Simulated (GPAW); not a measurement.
```cif
data_alp
_symmetry_space_group_name_H-M 'F-43m'
_symmetry_Int_Tables_number 216
_cell_length_a 5.4510
_cell_length_b 5.4510
_cell_length_c 5.4510
_cell_angle_alpha 90.000
_cell_angle_beta 90.000
_cell_angle_gamma 90.000
_cell_volume 161.97
loop_
_atom_site_label
_atom_site_type_symbol
_atom_site_symmetry_multiplicity
_atom_site_Wyckoff_symbol
_atom_site_fract_x
_atom_site_fract_y
_atom_site_fract_z
_atom_site_occupancy
P1 P 4 c 0.25000 0.25000 0.25000 1
Al1 Al 4 a 0.00000 0.00000 0.00000 1
_calc_subject 'How AlP absorbs and reflects light'
_calc_method 'DFT, PBE, plane-wave PAW (GPAW data sets), scalar-relativistic, RPA, optical limit (and 2 further levels or steps)'
_calc_program 'GPAW 26.7.0'
_calc_settings_of_one_run 'response mesh 16×16×16, line width 0.15 eV, local field cutoff 50 eV, cutoff 450 eV, RPA kernel'
_calc_cost '3 runs, 56 s in all on 1 thread of Arm Neoverse V2, shared host (the runs of this entry)'
_calc_notes 'The database entry behind the starting cell differs from later determinations by our own check (0.1 to 0.3 % short, probably kX units). Excitons and phonon-assisted transitions are missing; PBE gaps are as a rule too small, which pulls the onset down and ε∞ up. Distinct maxima of Im ε, read by a parabola through the highest points, lie at 4.48 eV (23) and 5.59 eV (12).'
_calc_electronic_dielectric_constant_eps_infinity_mean_over_x_y_and_z_by_symmetry_where_fewer_were_run_rpa '7.60'
_calc_main_peak_of_im_epsilon_first_axis '4.48 eV'
_calc_centre_of_weight_of_the_strongest_loss_peak_in_the_window_first_axis '16.7 eV'
```

[Machine, clock and banner lines and Python warnings are left out of the logs.]

[Logs are printed without paths, hosts, clocks, repeated set-up lines and the standing remarks that a program may print on its own settings, such as how far it seeks lower states.]

[Hosts, paths, dates, database ids (printed as entryN), source tags and the programs' standing remarks are cut or masked in the printed files.]
